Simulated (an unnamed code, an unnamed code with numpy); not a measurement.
# Strain and the band edges of HfO2, part 2 of 2

Wanted: volume and shear deformation potentials of HfO2, with elastic constants from the same runs. The cell was relaxed beforehand at this level; its volume lies 0.5 % over that of the starting entry.

unnamed code; DFT PBEsol, scalar-relativistic, plane waves, PAW; PAW set soft_1.

So far. Step 5 (Strained cell: uniform, -0.5 %): The pressure is 3.55 GPa.

**8. Strained cell: along y, +0.5 %**

A stretch along y gives the potentials and stresses for that axis.

The cell differs from the one that the last finished run ended in (a 5.106 → 5.132 Å, b 5.135 → 5.161 Å).

Contents of input.yaml:

```yaml
crystal:
  lattice:
    - [5.1319864902, 0.0, 0.0]
    - [0.0, 5.161127458, 0.0]
    - [0.0, 0.0, 4.8927443787]
  atoms:
    - { symbol: Hf, position: [0.279838828, 0.2800112012, 0.7281716706] }
    - { symbol: Hf, position: [0.779838828, 0.2199887988, 0.2718283294] }
    - { symbol: Hf, position: [0.720161172, 0.7199887988, 0.7281716706] }
    - { symbol: Hf, position: [0.220161172, 0.7800112012, 0.2718283294] }
    - { symbol: O, position: [0.5, 0.5, 0.4221265368] }
    - { symbol: O, position: [0.0, 0.0, 0.5778734632] }
    - { symbol: O, position: [0.5, 0.0, 0.5004284616] }
    - { symbol: O, position: [0.0, 0.5, 0.4995715384] }
    - { symbol: O, position: [0.3247906308, 0.6743387127, 0.8937380673] }
    - { symbol: O, position: [0.8247906308, 0.8256612873, 0.1062619327] }
    - { symbol: O, position: [0.6752093692, 0.3256612873, 0.8937380673] }
    - { symbol: O, position: [0.1752093692, 0.1743387127, 0.1062619327] }
kpoints:
  mp_grid: { grid: [4, 4, 4] }
hamiltonian:
  xc: pbesol
  pseudopotentials: { kind: paw, paw: { folder: soft_1 }, xc_functional: pbe }
scf:
  occupations: { method: gaussian, width: 0.01 }
  n_extra_bands: 12
output:
  forces: true
  stress: true
  eigenvalues: true
  eigenstates: { kpoints: [[0.0, 0.0, 0.5], [0.0, 0.0, 0.0], [0.0, 0.0, 0.5]] }
  write_potential: true
  volumetric_format: npy
basis:
  ecutwfc: 600.0
relax:
  adjacent_minimum: "off"
  f_tol: 0.002
  max_steps: 30
```

Run with:

```
$ dft run input.yaml --threads 8 --pin off --max-ram 16384MiB --backend cpu --events-out ev --progress --plain --runs-dir out
```

Numbers of over 12 decimals in the logs are rounded to 6 here.

The log of the run:

```text
[...]
Crystal: 12 atoms, lattice volume = 129.593 Å³
Basis set: ecut = 600 eV, 4323 PW (Γ), exchange–correlation on 90×90×80 points (8 copies of the dense FFT grid, shifted against one another)
Bands: 88, of which v1, the nominal top of the filled ones, is band 76 counted from 1 (75 counted from 0)
Symmetry: 4 space group operations
[...]
- { symbol: O, position: [0.500000, 0.500000, 0.422352] }
    - { symbol: O, position: [0, 0.0, 0.577648] }
    - { symbol: O, position: [0.500000, 0.0, 0.502960] }
    - { symbol: O, position: [0, 0.500000, 0.497040] }
    - { symbol: O, position: [0.322504, 0.671325, 0.894269] }
    - { symbol: O, position: [0.822504, 0.828675, 0.105731] }
    - { symbol: O, position: [0.677496, 0.328675, 0.894269] }
    - { symbol: O, position: [0.177496, 0.171325, 0.105731] }
[key lines of the parts left out:]
SCF converged after 7 iterations
Free energy (F): -66903.405021 eV
Fermi energy:    16.136600 eV
P = ⅓ Tr σ = -1.1025 GPa (-11.025 kbar)
```

The job ended after 43 s (8 threads of Arm Neoverse V1, shared host; peak memory 1.2 GiB; 5.5 min of CPU time).

From the run's Fermi level; bands 1 to 76 are filled. Levels at the listed points:

```csv
k1,k2,k3,band 74 (eV),band 75 (eV),band 76 (eV),band 77 (eV),band 78 (eV),band 79 (eV)
0,0,0.5,-2.553,-1.848,-1.841,1.841,2.915,3.624
0,0,0,-2.016,-1.985,-1.979,2.132,2.645,3.107
0,0,0.5,-2.553,-1.848,-1.841,1.841,2.915,3.624
```

**9. Strained cell: along y, -0.5 %**

The opposite sign, so that central differences cancel the even orders.

The cell differs from the one that the last finished run ended in (b 5.161 → 5.110 Å).

Edit input.yaml of step 8 so:

```diff
@@ -3,3 +3,3 @@
     - [5.1319864902, 0.0, 0.0]
-    - [0.0, 5.161127458, 0.0]
+    - [0.0, 5.109772956, 0.0]
     - [0.0, 0.0, 4.8927443787]
```

The log of the run:

```text
[...]
Crystal: 12 atoms, lattice volume = 128.304 Å³
Basis set: ecut = 600 eV, 4283 PW (Γ), exchange–correlation on 90×90×80 points (8 copies of the dense FFT grid, shifted against one another)
Bands: 88, of which v1, the nominal top of the filled ones, is band 76 counted from 1 (75 counted from 0)
Symmetry: 4 space group operations
[...]
- { symbol: O, position: [0.5, 0.5, 0.421996] }
    - { symbol: O, position: [0.0, 0.0, 0.578004] }
    - { symbol: O, position: [0.5, 0.0, 0.497720] }
    - { symbol: O, position: [0.0, 0.5, 0.502280] }
    - { symbol: O, position: [0.327132, 0.677558, 0.893232] }
    - { symbol: O, position: [0.827132, 0.822442, 0.106768] }
    - { symbol: O, position: [0.672868, 0.322442, 0.893232] }
    - { symbol: O, position: [0.172868, 0.177558, 0.106768] }
[key lines of the parts left out:]
SCF converged after 5 iterations
Free energy (F): -66903.405139 eV
Fermi energy:    16.339289 eV
P = ⅓ Tr σ = 1.1256 GPa (11.256 kbar)
```

Wall time 51 s (8 threads); peak memory 1.2 GiB.

From the run's Fermi level; bands 1 to 76 are filled. Levels at the listed points:

```csv
k1,k2,k3,band 74 (eV),band 75 (eV),band 76 (eV),band 77 (eV),band 78 (eV),band 79 (eV)
0,0,0.5,-2.553,-1.862,-1.856,1.856,2.925,3.681
0,0,0,-2.041,-1.996,-1.991,2.134,2.66,3.122
0,0,0.5,-2.553,-1.862,-1.856,1.856,2.925,3.681
```

**10. Strained cell: along z, +0.5 %**

A stretch along z gives the potentials and stresses for that axis.

The cell differs from the one that the last finished run ended in (b 5.110 → 5.135 Å, c 4.893 → 4.917 Å).

Edit input.yaml of step 9 so:

```diff
@@ -3,4 +3,4 @@
     - [5.1319864902, 0.0, 0.0]
-    - [0.0, 5.109772956, 0.0]
-    - [0.0, 0.0, 4.8927443787]
+    - [0.0, 5.135450207, 0.0]
+    - [0.0, 0.0, 4.9172081005]
   atoms:
```

The log of the run:

```text
[...]
Crystal: 12 atoms, lattice volume = 129.593 Å³
Basis set: ecut = 600 eV, 4311 PW (Γ), exchange–correlation on 90×90×80 points (8 copies of the dense FFT grid, shifted against one another)
Bands: 88, of which v1, the nominal top of the filled ones, is band 76 counted from 1 (75 counted from 0)
Symmetry: 4 space group operations
[...]
- { symbol: Hf, position: [0.220243, 0.779923, 0.271460] }
    - { symbol: O, position: [0.5, 0.5, 0.423387] }
    - { symbol: O, position: [0.0, 0, 0.576613] }
    - { symbol: O, position: [0.5, 0, 0.500408] }
    - { symbol: O, position: [0.0, 0.5, 0.499592] }
    - { symbol: O, position: [0.324857, 0.674275, 0.894546] }
    - { symbol: O, position: [0.824857, 0.825725, 0.105454] }
    - { symbol: O, position: [0.675143, 0.325725, 0.894546] }
    - { symbol: O, position: [0.175143, 0.174275, 0.105454] }
[key lines of the parts left out:]
SCF converged after 5 iterations
Free energy (F): -66903.404142 eV
Fermi energy:    16.150779 eV
P = ⅓ Tr σ = -1.1911 GPa (-11.911 kbar)
```

Run time: 35 s. Hardware: 8 threads; peak memory 1.2 GiB.

From the run's Fermi level; bands 1 to 76 are filled. Levels at the listed points:

```csv
k1,k2,k3,band 74 (eV),band 75 (eV),band 76 (eV),band 77 (eV),band 78 (eV),band 79 (eV)
0,0,0.5,-2.567,-1.855,-1.854,1.854,2.89,3.638
0,0,0,-2.056,-1.982,-1.982,2.097,2.64,3.091
0,0,0.5,-2.567,-1.855,-1.854,1.854,2.89,3.638
```

**11. Strained cell: along z, -0.5 %**

The opposite sign, so that central differences cancel the even orders.

The cell differs from the one that the last finished run ended in (c 4.917 → 4.868 Å).

Edit input.yaml of step 10 so:

```diff
@@ -4,3 +4,3 @@
     - [0.0, 5.135450207, 0.0]
-    - [0.0, 0.0, 4.9172081005]
+    - [0.0, 0.0, 4.8682806568]
   atoms:
```

The log of the run:

```text
[...]
Crystal: 12 atoms, lattice volume = 128.304 Å³
Basis set: ecut = 600 eV, 4287 PW (Γ), exchange–correlation on 90×90×80 points (8 copies of the dense FFT grid, shifted against one another)
Bands: 88, of which v1, the nominal top of the filled ones, is band 76 counted from 1 (75 counted from 0)
Symmetry: 4 space group operations
[...]
- { symbol: Hf, position: [0.220074, 0.780095, 0.272208] }
    - { symbol: O, position: [0.5, 0.5, 0.420840] }
    - { symbol: O, position: [0, 0, 0.579160] }
    - { symbol: O, position: [0.5, 0, 0.500420] }
    - { symbol: O, position: [0, 0.5, 0.499580] }
    - { symbol: O, position: [0.324725, 0.674437, 0.892893] }
    - { symbol: O, position: [0.824725, 0.825563, 0.107107] }
    - { symbol: O, position: [0.675275, 0.325563, 0.892893] }
    - { symbol: O, position: [0.175275, 0.174437, 0.107107] }
[key lines of the parts left out:]
SCF converged after 5 iterations
Free energy (F): -66903.404157 eV
Fermi energy:    16.321761 eV
P = ⅓ Tr σ = 1.2086 GPa (12.086 kbar)
```

Elapsed: 34 s, on 8 threads; peak memory 1.2 GiB; 4.4 min of CPU time.

From the run's Fermi level; bands 1 to 76 are filled. Levels at the listed points:

```csv
k1,k2,k3,band 74 (eV),band 75 (eV),band 76 (eV),band 77 (eV),band 78 (eV),band 79 (eV)
0,0,0.5,-2.571,-1.844,-1.843,1.843,2.951,3.669
0,0,0,-1.994,-1.987,-1.987,2.172,2.66,3.139
0,0,0.5,-2.571,-1.844,-1.843,1.843,2.951,3.669
```

**12. Deformation potentials**

Levels of different cells share no zero. Differences between bands need none; single edges are taken against the potential at the nuclei and a deep semicore band.

This step: DFT PBEsol, scalar-relativistic, plane waves, PAW; PAW set soft_1 (unnamed code with numpy post-processing).

Numbers from this step:

```
modulus for uniform scaling (Voigt)     : 228.7 GPa
conduction volume potential             : 3.453 eV, from the deepest semicore band
valence volume potential                : 4.811 eV, from the deepest semicore band
longitudinal constants                  : 256.7, 256.6, 345.9 GPa, along x, y and z of the run's Cartesian frame, ions relaxed
effective acoustic potentials           : 4.51, 4.87 eV, electrons and holes, as the scattering model takes them: the volume part, with a shear part where a uniaxial potential or b and d were obtained; below cubic symmetry the r.m.s. over the strain directions that were run, each counted once
bulk modulus                            : 227 GPa
volume deformation potential of the gap : -1.359 eV, dE_gap/dlnV
pressure coefficient of the gap         : 8 meV/GPa
```

Central differences at +-0.005; hydro per unit volume strain; mean over a degenerate set; potential at the nuclei: smooth potential under a Gaussian of 0.2 Å, mean over atoms; neither reference gives absolute potentials. Deformation, by row:

```csv
strain,band,point,kx (Å⁻¹),ky (Å⁻¹),kz (Å⁻¹),"dE/d(strain), from the electrostatic potential at the nuclei (eV)",the same from the deepest semicore band (eV),lowest branch less the mean (eV),highest branch less the mean (eV)
hydro,conduction,Z,0,0,-0.642,1.216,3.453,-,-
hydro,conduction,Γ,0,0,0,-0.733,1.504,-,-
hydro,valence,Z,0,0,-0.642,2.575,4.811,-0.038,0.038
xx,conduction,Z,0,0,-0.642,-0.754,1.355,-,-
xx,conduction,Γ,0,0,0,0.694,2.803,-,-
xx,valence,Z,0,0,-0.642,2.516,4.625,-0.621,0.621
yy,conduction,Z,0,0,-0.642,-0.589,1.509,-,-
yy,conduction,Γ,0,0,0,0.742,2.84,-,-
yy,valence,Z,0,0,-0.642,2.446,4.544,-0.671,0.671
zz,conduction,Z,0,0,-0.642,5.059,7.545,-,-
zz,conduction,Γ,0,0,0,-3.612,-1.126,-,-
zz,valence,Z,0,0,-0.642,2.825,5.311,-0.139,0.139
```

One per cent more volume, by uniform scaling, moves the gap of 3.70 eV by -14 meV.

**13. Results**

```
modulus for uniform scaling (Voigt)     : 228.7 GPa
conduction volume potential             : 3.453 eV, from the deepest semicore band
valence volume potential                : 4.811 eV, from the deepest semicore band
longitudinal constants                  : 256.7, 256.6, 345.9 GPa, along x, y and z of the run's Cartesian frame, ions relaxed
effective acoustic potentials           : 4.51, 4.87 eV, electrons and holes, as the scattering model takes them: the volume part, with a shear part where a uniaxial potential or b and d were obtained; below cubic symmetry the r.m.s. over the strain directions that were run, each counted once
bulk modulus                            : 227 GPa
volume deformation potential of the gap : -1.359 eV, dE_gap/dlnV
pressure coefficient of the gap         : 8 meV/GPa
```

**Reading.** The gap changes by -1.36 eV per unit of uniform volume strain, and by 8 meV per GPa of hydrostatic pressure. Uniform shrinking of the cell opens the gap. Pressure strains the axes unevenly, so the pressure coefficient follows from the strain along each axis and is not the volume potential over the bulk modulus. Differences between bands need no reference. Shifts of a single edge depend on the reference, and neither one used here is absolute. Spin–orbit coupling is left out, which can shift and split bands of the heavier elements. The PAW files were made for PBE, whichever functional acts on the valence electrons. Below cubic symmetry pressure strains the axes unequally, so the pressure coefficient is built from the potentials along the axes and differs from −a/B. The relaxation ended in space group P-42_1m.

[Launcher and loader lines and one remark on files are left out of these logs.]

[Logs are printed without paths, hosts, clocks, repeated set-up lines and the standing remarks that a program may print on its own settings, such as how far it seeks lower states.]

[Hosts, paths, dates, database ids (printed as entryN), source tags and the programs' standing remarks are cut or masked in the printed files.]
